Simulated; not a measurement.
**Moving the knobs of a GW run on TiO2 (I4/m)**

A base run on TiO2 (I4/m), then changed inputs.

Method: G0W0 on LDA, plane waves, PAW; PAW set soft_1.

Most raw output is cut from this account.

### 1. The starting structure

Symmetry: I4/m, No. 87, tetragonal system. The conventional cell has a = 8.702 Å, b = 8.702 Å, c = 3.775 Å, α = 90.00°, β = 90.00°, γ = 90.00°. Nearest to Ti lie 6 O at 1.80 to 2.26 Å. Nearest to O lie 4 Ti at 1.95 to 2.26 Å. O has 2 Ti at 1.80 to 1.81 Å nearest. Farther neighbours and most contacts between anions are not listed.

The cell and positions are those that the Materials Project relaxed with its own functionals (PBE, PBE+U or r2SCAN), kept fixed. This is not the form that TiO2 usually takes at ambient conditions.

### 2. The base run: 4×4×4 mesh, 324 empty bands, screening to 100 eV, PAW set soft_1 files

Now the one-shot GW correction: screening in the RPA, then the self-energy of the levels asked for. This step takes PAW set soft_1 files.

input.yaml reads:

```yaml
crystal:
  lattice:
    - [-4.3507577183, 4.3507577183, 1.8875555959]
    - [4.3507577183, -4.3507577183, 1.8875555959]
    - [4.3507577183, 4.3507577183, -1.8875555959]
  atoms:
    - { symbol: Ti, position: [0.2922817, 0.00285525, 0.29513695] }
    - { symbol: Ti, position: [0.00285525, 0.7077183, 0.71057354] }
    - { symbol: Ti, position: [0.99714475, 0.2922817, 0.28942646] }
    - { symbol: Ti, position: [0.7077183, 0.99714475, 0.70486305] }
    - { symbol: O, position: [0.49886382, 0.15078472, 0.64964854] }
    - { symbol: O, position: [0.16166201, 0.8403974, 0.00205942] }
    - { symbol: O, position: [0.15078471, 0.50113618, 0.65192089] }
    - { symbol: O, position: [0.15960259, 0.16166201, 0.32126461] }
    - { symbol: O, position: [0.8403974, 0.83833799, 0.67873539] }
    - { symbol: O, position: [0.84921528, 0.49886382, 0.34807911] }
    - { symbol: O, position: [0.83833799, 0.15960259, 0.99794058] }
    - { symbol: O, position: [0.50113618, 0.84921529, 0.35035146] }
kpoints:
  mp_grid: { grid: [4, 4, 4] }
hamiltonian:
  xc: lda
  pseudopotentials: { kind: paw, paw: { folder: soft_1 }, xc_functional: pbe }
scf:
  occupations: { method: fixed }
gw:
  n_empty_bands: 324
  ecut_chi: 100
  qp_bands: [v4, c4]
  qp_kpoints: band_edges
  screening: { model: contour_deformation }
```

The run is started by

```bash
$ dft run input.yaml --threads 2 --pin off --max-ram 92160MiB --backend cuda --events-out ev --progress --plain --runs-dir out --devices 1 --max-vram 13GiB
```

Wall time 33 s (1 × NVIDIA H100 80GB HBM3 (shared by 6 runs) with 2 threads of AMD EPYC 7R13 (Zen 3), shared host); peak memory 1.6 GiB.

Numbers from this step:

```
bands summed                                 : 372
RPA ε∞ on this mesh (eigenvalues)            : 6.166, 6.166, 6.270
plane waves in the screening matrix          : 331
q-points in the mesh                         : 64
G0W0 gap on the mesh                         : 3.220 eV
k of the valence top                         : -0.5, -0.5, -0.5
k of the conduction bottom                   : 0, 0, 0
starting gap on the mesh                     : 1.526 eV
Z at the valence top                         : 0.7170
Z at the conduction bottom                   : 0.7435
least direct G0W0 gap on the computed points : 4.001 eV
```

The gap on the mesh goes from 1.53 eV to 3.22 eV, a correction of +1.69 eV. Between the two edge states, bare exchange in place of the xc potential would open the gap by 12.44 eV, and correlation takes back 10.75 eV.

### 3. Variant: potentials

Other atomic data (norm-conserving) test the pseudisation: the cutoff goes from 420 to 1142.88 eV, with the same valence electrons.

This step: G0W0 on LDA, plane waves, norm-conserving pseudopotentials.

Changes to input.yaml since step 2:

```diff
@@ -22,3 +22,3 @@
   xc: lda
-  pseudopotentials: { kind: paw, paw: { folder: soft_1 }, xc_functional: pbe }
+  pseudopotentials: { kind: nc }
 scf:
```

Elapsed: 87 s, on 1 × NVIDIA H100 80GB HBM3 (shared by 6 runs) with 2 threads; peak memory 2.6 GiB.

The G0W0 gap on the mesh is 3.269 eV.

Against the base:

```
setting            base          variant
  files  PAW set soft_1  norm-conserving
```

```
                                    quantity  variant   base
                    starting gap on the mesh    1.540  1.526
                        G0W0 gap on the mesh    3.269  3.220
least direct G0W0 gap on the computed points    4.049  4.001
                        Z at the valence top    0.717  0.717
                  Z at the conduction bottom    0.745  0.744
```

### 4. Variant: potentials

This step: G0W0 on LDA, plane waves, PAW.

Changes to input.yaml since step 3:

```diff
@@ -22,3 +22,3 @@
   xc: lda
-  pseudopotentials: { kind: nc }
+  pseudopotentials: { kind: paw, source: dft }
 scf:
```

It took 79 s on 1 × NVIDIA H100 80GB HBM3 (shared by 6 runs) with 2 threads; peak memory 2.3 GiB; 2.1 min of CPU time.

The G0W0 gap on the mesh is 3.217 eV.

Against the base:

| setting | base | variant |
| --- | --- | --- |
| files | PAW set soft_1 | hard PAW |

```
                                    quantity  variant   base
                    starting gap on the mesh    1.518  1.526
                        G0W0 gap on the mesh    3.217  3.220
least direct G0W0 gap on the computed points    3.999  4.001
                        Z at the valence top    0.717  0.717
                  Z at the conduction bottom    0.744  0.744
```

### 5. Variant: frequency model

A plasmon pole stands in for the full frequency dependence of the screening; this run shows what that costs in accuracy.

This step: G0W0 on LDA, plane waves, PAW; PAW set soft_1.

Changes to input.yaml since step 4:

```diff
@@ -22,3 +22,3 @@
   xc: lda
-  pseudopotentials: { kind: paw, source: dft }
+  pseudopotentials: { kind: paw, paw: { folder: soft_1 }, xc_functional: pbe }
 scf:
@@ -30,2 +30,2 @@
   qp_kpoints: band_edges
-  screening: { model: contour_deformation }
+  screening: { model: godby_needs }
```

Run time: 85 s. Hardware: 1 × NVIDIA H100 80GB HBM3 (shared by 6 runs) with 2 threads; peak memory 2.5 GiB; 2.4 min of CPU time.

The G0W0 gap on the mesh is 3.228 eV.

Against the base:

```csv
setting,base,variant
frequency model,contour deformation,plasmon pole
```

```
                                    quantity  variant   base
                    starting gap on the mesh    1.526  1.526
                        G0W0 gap on the mesh    3.228  3.220
least direct G0W0 gap on the computed points    4.040  4.001
                        Z at the valence top    0.762  0.717
                  Z at the conduction bottom    0.788  0.744
```

### 6. What came out

```yaml
base: 3.22 eV, 33 s
potentials: 3.27 eV, 87 s
potentials: 3.22 eV, 79 s
frequency_model: 3.23 eV, 85 s
```

Potentials: the gap moves by +0.05 eV and the time by a factor of 2.7 (the plane-wave cutoff goes from 420 to 1142.88 eV). Potentials: the gap moves by −0.004 eV and the time by a factor of 2.4 (the plane-wave cutoff goes from 420 to 930 eV). Frequency model: the gap moves by +0.01 eV and the time by a factor of 2.6. All runs here use a coarse mesh and modest cutoffs; they test settings and are not final values.

[Paths, hosts, dates, memory and timing lines, banners, echoed tables and standing remarks are left out of the program output.]

[Logs are printed without paths, hosts, clocks, repeated set-up lines and the standing remarks that a program may print on its own settings, such as how far it seeks lower states.]

[Runs of the session that timed out or met a known fault of the program may be left out.]

[Cells called generated may have been cut or substituted from an entry of the Crystallography Open Database or the Materials Project.]

[Hosts, paths, dates, database ids (printed as entryN), source tags and the programs' standing remarks are cut or masked in the printed files.]
